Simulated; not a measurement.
# Moving the knobs of a GW run on AgBr (Bromargyrite)

Aim: change settings of a G0W0 run on AgBr (Bromargyrite) and see what moves.

Calculated with an electronic-structure code; G0W0 on PBE, plane waves, PAW; PAW set soft_1.

In doubt: one-shot GW on d or f shells is unsure, so the values of those runs are not to be relied on.

## Step 1: Set-up

Symmetry: Fm-3m, No. 225, cubic system. Conventional cell: a = 5.774 Å, b = 5.774 Å, c = 5.774 Å, α = 90.00°, β = 90.00°, γ = 90.00°. Ag has 6 Br at 2.89 Å nearest. Nearest to Br lie 6 Ag at 2.89 Å. Farther neighbours and most contacts between anions are not listed.

The cell and positions come from the Crystallography Open Database and are kept as given unless a step says otherwise.

## Step 2: The base run: 4×4×4 mesh, 50 empty bands, screening to 60 eV, PAW set soft_1 files

Now the one-shot GW correction: screening in the RPA, then the self-energy of the levels asked for. This step takes PAW set soft_1 files.

input.yaml reads:

```yaml
crystal:
  lattice:
    - [0.0, 2.88725, 2.88725]
    - [2.88725, 0.0, 2.88725]
    - [2.88725, 2.88725, 0.0]
  atoms:
    - { symbol: Ag, position: [0.0, 0.0, 0.0] }
    - { symbol: Br, position: [0.5, 0.5, 0.5] }
kpoints:
  mp_grid: { grid: [4, 4, 4] }
hamiltonian:
  xc: pbe
  pseudopotentials: { kind: paw, paw: { folder: soft_1 } }
scf:
  occupations: { method: fixed }
gw:
  n_empty_bands: 50
  ecut_chi: 60
  qp_bands: [v2, c2]
  qp_kpoints: band_edges
  screening: { model: contour_deformation }
```

Launch:

```bash
$ dft run input.yaml --threads 3 --pin off --max-ram 92160MiB --backend cuda --events-out ev --progress --plain --runs-dir out --devices 1 --max-vram 13GiB
```

Numbers of over 12 decimals in the logs are rounded to 6 here.

The log of the run:

```text
GPUs: using 1 of 1 available (devices: 1).
Engine: dft, x86_64-unknown-linux-gnu
Pseudopotentials: kind: paw
Pseudopotential: Ag, paw, valence charge 19, recommended cutoff 420 eV (normal), soft_1/Ag.paw
Pseudopotential: Br, paw, valence charge 7, recommended cutoff 420 eV (normal), soft_1/Br.paw
Functional definition: PBE
  parameter kappa = 0.804
  parameter beta = 0.066725
  exchange = pbe_x(kappa = kappa, mu = beta*pi^2/3)
  correlation = pbe_c(beta = beta)
device memory: the entry about to start is reckoned to put 0.8 GiB on a device that reports 52.1 GiB free (of which the cap on the GPU budget leaves the run 13.0 GiB)
GPU FFT provider: cuFFT
GPU libraries: cuBLAS 13.8.2, cuFFT 12.4.0, cuSOLVER 12.3.4
Crystal: 2 atoms, lattice volume = 48.137 Å³
Basis set: ecut = 420 eV, 941 PW (Γ)
Bands: 17, of which v1, the nominal top of the filled ones, is band 13 counted from 1 (12 counted from 0)
Symmetry: 48 space group operations
Space group: Fm-3m (ITA 225), of the structure as read, at distance tolerance 3.6e-5 Å
k-points: 8 of 64
Non-local potential: Ag, projectors of the file, l = 0: 3, l = 1: 2, l = 2: 2, l = 3: 1
Non-local potential: Br, projectors of the file, l = 0: 2, l = 1: 2, l = 2: 2
PAW form: soft (Blöchl's): semilocal exchange-correlation on the pseudo side does not see the compensation charge
PAW one-centre angular grid: Ag, 590 points (default); XC on 64 Gauss nodes
PAW one-centre angular grid: Br, 110 points (default); XC on 64 Gauss nodes
Initial density: superposition of atomic densities (chi_scale 0.1, normalization cell, long waves kept (reshape's long-wave potential 0.00 eV rms))
Initial wavefunctions: pseudopotential atomic-orbital guess
GPU buffer pool allocated for 27000 grid points (all kernels)
GPU transforms: local potential and band sums: pruned to the plane-wave sphere, on 27×27×27
Functional: x = pbe(κ = 0.804, μ = 0.219515), c = pbe(β = 0.066725)
SCF iter   1: F=—  HF=-10374.782537 eV  |F-HF|=—  |Δ(HF+E_count)|=         —  Δρ=4.36e-2  dr2=1.15e0  ethr=3.10e-3  ⟨swp⟩=4.1  Hψ=524  notcnv=0  defer=3
preconditioner: auto → none  [insulator: Δε(μ)=0.742 eV  Ē_g=11.025 eV  n_scr=14 (ndim 8)  ℏωp=22.7 eV  f_vac=0.009  ε∞_Penn≈5.2]
SCF iter   2: F=—  HF=-10374.490594 eV  |F-HF|=—  |Δ(HF+E_count)|=   2.92e-1  Δρ=2.65e-2  dr2=2.91e-1  ethr=3.10e-3  ⟨swp⟩=3.2  Hψ=328  notcnv=0  defer=11
SCF iter   3: F=—  HF=-10374.407343 eV  |F-HF|=—  |Δ(HF+E_count)|=   8.33e-2  Δρ=5.10e-3  dr2=4.10e-3  ethr=1.12e-3  ⟨swp⟩=2.1  Hψ=263  notcnv=0  defer=14
SCF iter   4: F=—  HF=-10374.410257 eV  |F-HF|=—  |Δ(HF+E_count)|=   2.91e-3  Δρ=1.72e-3  dr2=1.01e-3  ethr=1.58e-5  ⟨swp⟩=2.9  Hψ=222  notcnv=0  defer=14
[...]
E_nonlocal   = 85.708767
  E_hartree    = 1492.397414
  E_xc         = -354.179144
  E_vxc        = -307.801339  (∫ρ·V_xc dr)
  E_paw        = -6272.005539  (= ΣΔE_a)
  E_vpaw       = -509.537666  (= ΣTr[D̂ρ^β])
  E_aug_tail   = 0.000363  (compensation charges beyond the density's cutoff)
  E_ewald      = -2705.201259
  E_smearing   = -0.000000  (= −TS)
  E_closure    = 0.000000  (closes the sum)
  Σ components = -10374.410102   (vs F -10374.410102, Δ=0.00e0)
--- Band table (eV; the first three rows and the last of 8) ---
  k-point 0: bands = [... 9 lower, 5.1626, 6.0310, 6.0310, 6.0310, 8.5655, 17.8173, 17.8173, 17.8173]
  k-point 1: bands = [... 9 lower, 5.3050, 5.6349, 7.1528, 7.1528, 10.7507, 15.0484, 16.1293, 16.1293]
  k-point 2: bands = [... 9 lower, 5.4551, 5.7901, 7.8954, 7.8954, 11.6754, 14.3813, 14.6883, 14.6883]
  k-point 7: bands = [... 9 lower, 5.5624, 5.6582, 5.6582, 6.4076, 11.6511, 15.0285, 15.5660, 15.5660]
--- G₀W₀: contour deformation, 7 samples at zero and on the imaginary axis and 3 off it, 64 q-points, 50 empty bands' worth ---
  eigenvalues of the whole cell's RPA ε∞ on this k-mesh (on a slab, of 1 + 4πα/V) = 6.7106, 6.7106, 6.7106; static W/v taken at q = 0 is 0.149018
  bands read: the sum over 63 bands ends inside a degenerate multiplet in 1 slot, whose members it reads at an even weight; the widest, k=1: bands 63 to 64 (counted from 1) at 1/2 each
  gw.qp_kpoints: band_edges: 6 of 8 stored k-points solved, in 1 pass; an edge of the gap read off the rows below is read off those points alone
    valence top: of the k-points left out ik 7 came nearest to being solved in a further pass, in band 13 (counted from 1, as in the quasiparticle table): it holds the edge there only if its correction is more favourable than any solved in that band by at least 1.488 eV; those differ by 0.315 eV
    conduction bottom: of the k-points left out ik 3 came nearest to being solved in a further pass, in band 14 (counted from 1, as in the quasiparticle table): it holds the edge there only if its correction is more favourable than any solved in that band by at least 2.399 eV; those differ by 0.459 eV
    ik  band        ε_KS         Σx   Σc(E_QP)       V_xc       Z   E_QP_lin       E_QP  E_QP is
     0    12      6.0310   -19.7639     3.0759   -16.1937  0.7520     5.5312     5.5367  root
     0    13      6.0310   -19.7639     3.0759   -16.1937  0.7520     5.5312     5.5367  root
     0    14      8.5655    -8.4430    -3.6964   -12.5826  0.8045     9.0108     9.0087  root
     0    15     17.8173    -7.9087    -4.3355   -12.8013  0.7733    18.3865    18.3744  root
     1    12      7.1528   -26.3731     3.7989   -22.0823  0.7587     6.6563     6.6609  root
     1    13      7.1528   -26.3731     3.7989   -22.0823  0.7587     6.6563     6.6609  root
     1    14     10.7507    -9.4356    -3.7176   -13.6949  0.7942    11.2968    11.2924  root
     1    15     15.0484    -6.9107    -4.4878   -11.9056  0.7804    15.5632    15.5555  root
[...]
6    12      5.5549   -35.3165     5.9732   -28.5441  0.7251     4.7374     4.7558  root
     6    13      5.6457   -35.4782     6.0286   -28.7043  0.7171     4.8828     4.9004  root
     6    14      9.5228    -7.7801    -3.9585   -12.2809  0.8005    10.0687    10.0651  root
     6    15     14.9788    -8.6624    -3.6944   -12.7398  0.7958    15.3644    15.3618  root
[key lines of the parts left out:]
SCF converged after 8 iterations
Free energy (F): -10374.410102 eV
Fermi energy:    7.895365 eV
```

Wall time 5.8 s (1 × NVIDIA H100 80GB HBM3 (shared by 6 runs) with 3 threads of AMD EPYC 7R13 (Zen 3), shared host); peak memory 0.98 GiB.

Numbers from this step:

| Item | Value |
| --- | --- |
| bands summed | 63 |
| RPA ε∞ on this mesh (eigenvalues) | 6.711, 6.711, 6.711 |
| plane waves in the screening matrix | 59 |
| q-points in the mesh | 64 |
| G0W0 gap on the mesh | 1.544 eV |
| k of the valence top | 0, 0, -0.5 |
| k of the conduction bottom | 0, 0, 0 |
| starting gap on the mesh | 0.6701 eV |
| Z at the valence top | 0.7659 |
| Z at the conduction bottom | 0.8045 |
| least direct G0W0 gap on the computed points | 3.472 eV |

The gap on the mesh goes from 0.67 eV to 1.54 eV, a correction of +0.87 eV. Between the two edge states, bare exchange in place of the xc potential would open the gap by 8.42 eV, and correlation takes back 7.55 eV.

## Step 3: Variant: no symmetry

input.yaml, as its differences from that of step 2:

```diff
@@ -8,2 +8,3 @@
     - { symbol: Br, position: [0.5, 0.5, 0.5] }
+  symmetry: { detect: false }
 kpoints:
```

The log of the run:

```text
GPUs: using 1 of 1 available (devices: 1).
[...]
GPU FFT provider: cuFFT
GPU libraries: cuBLAS 13.8.2, cuFFT 12.4.0, cuSOLVER 12.3.4
Crystal: 2 atoms, lattice volume = 48.137 Å³
Basis set: ecut = 420 eV, 941 PW (Γ)
Bands: 17, of which v1, the nominal top of the filled ones, is band 13 counted from 1 (12 counted from 0)
Symmetry: 1 space group operations
k-points: 36 of 64 (time reversal used)
[...]
GPU buffer pool allocated for 27000 grid points (all kernels)
[...]
SCF iter   1: F=—  HF=-10374.782549 eV  |F-HF|=—  |Δ(HF+E_count)|=         —  Δρ=4.36e-2  dr2=1.15e0  ethr=3.10e-3  ⟨swp⟩=4.1  Hψ=2416  notcnv=0  defer=13
[...]
SCF iter   8: F=-10374.410102 eV  HF=-10374.410102 eV  |F-HF|=1.87e-8  |Δ(HF+E_count)|=   2.83e-7  Δρ=6.10e-6  dr2=2.01e-8  ethr=3.85e-10  ⟨swp⟩=5.5  Hψ=2950  notcnv=0
SCF 1 converged in 8 iterations: F = -10374.410102 eV  dr2 = 2.01e-8
[...]
NSCF: frozen V_eff on 36 k-points, pencils in batches of 32, up to order 68
[...]
NSCF: frozen V_eff on 36 k-points
G₀W₀ screening: q 1/36
[... further progress lines ...]
[...]
SCF converged after 8 iterations
Free energy (F): -10374.410102 eV
[...]
Internal energy: -10374.410102 eV  (E = F + TS)
E sigma→0 (E₀):  -10374.410102 eV
Fermi energy:    7.895363 eV
[...]
--- Band table (eV; the first three rows and the last of 36) ---
  k-point 0: bands = [... 9 lower, 5.1626, 6.0310, 6.0310, 6.0310, 8.5655, 17.8173, 17.8173, 17.8173]
  k-point 1: bands = [... 9 lower, 5.3050, 5.6349, 7.1528, 7.1528, 10.7507, 15.0484, 16.1293, 16.1293]
  k-point 2: bands = [... 9 lower, 5.4551, 5.7901, 7.8954, 7.8954, 11.6754, 14.3813, 14.6883, 14.6883]
  k-point 35: bands = [... 9 lower, 5.4551, 5.7901, 7.8954, 7.8954, 11.6753, 14.3813, 14.6883, 14.6883]
[...]
0    12      6.0310   -19.7639     3.0759   -16.1937  0.7520     5.5312     5.5367  root
     0    13      6.0310   -19.7639     3.0759   -16.1937  0.7520     5.5312     5.5367  root
     0    14      8.5655    -8.4430    -3.6964   -12.5826  0.8045     9.0108     9.0087  root
     0    15     17.8173    -7.9087    -4.3355   -12.8013  0.7733    18.3865    18.3744  root
     2    12      7.8954   -28.2990     3.8550   -24.0137  0.7659     7.4619     7.4651  root
     2    13      7.8954   -28.2990     3.8550   -24.0137  0.7659     7.4619     7.4651  root
     2    14     11.6754    -5.8272    -3.8010    -9.8948  0.8074    11.9429    11.9419  root
     2    15     14.3813   -10.1348    -5.2394   -16.2318  0.7107    15.2388    15.2389  root
[...]
35    12      7.8954   -28.2990     3.8550   -24.0137  0.7659     7.4619     7.4651  root
    35    13      7.8954   -28.2990     3.8550   -24.0137  0.7659     7.4619     7.4651  root
    35    14     11.6753    -5.8272    -3.8010    -9.8948  0.8074    11.9429    11.9419  root
    35    15     14.3813   -10.1348    -5.2394   -16.2318  0.7107    15.2388    15.2389  root
```

Wall time 28 s (1 × NVIDIA H100 80GB HBM3 (shared by 6 runs) with 3 threads); peak memory 1 GiB.

The G0W0 gap on the mesh is 1.544 eV.

Against the base:

```
           setting  base  variant
symmetry detection     -    false
```

```
                                    quantity  variant   base
                    starting gap on the mesh    0.670  0.670
                        G0W0 gap on the mesh    1.544  1.544
least direct G0W0 gap on the computed points    3.472  3.472
                        Z at the valence top    0.766  0.766
                  Z at the conduction bottom    0.805  0.805
```

## Step 4: Summary of results

| Quantity | Value |
| --- | --- |
| base | 1.54 eV, 5.8 s |
| no symmetry | 1.54 eV, 28 s |

**Reading.** No symmetry: the gap moves by +0.00 eV and the time by a factor of 4.8. Symmetry itself changes the cost, not the physics. All runs here use a coarse mesh and modest cutoffs; they test settings and are not final values. The 4×4×4 mesh is coarse for this cell (its supercell is 16 Å along the shortest edge). The RPA ε∞ on it, from the PBE start, is 6.71; such meshes misread the long-range screening, most where the gap is narrow. A d shell, filled or nearly so, lies near the gap. One-shot GW converges very slowly in bands there, not always from below, and on a semilocal start the gap tends to come out low; starts rich in exact exchange can overshoot instead. The many-body steps are scalar-relativistic: spin-orbit coupling is not in them.

[Paths, hosts, dates, memory and timing lines, banners, echoed tables and standing remarks are left out of the program output.]

[Logs are printed without paths, hosts, clocks, repeated set-up lines and the standing remarks that a program may print on its own settings, such as how far it seeks lower states.]

[Runs of the session that timed out or met a known fault of the program may be left out.]

[Cells called generated may have been cut or substituted from an entry of the Crystallography Open Database or the Materials Project.]

[Hosts, paths, dates, database ids (printed as entryN), source tags and the programs' standing remarks are cut or masked in the printed files.]
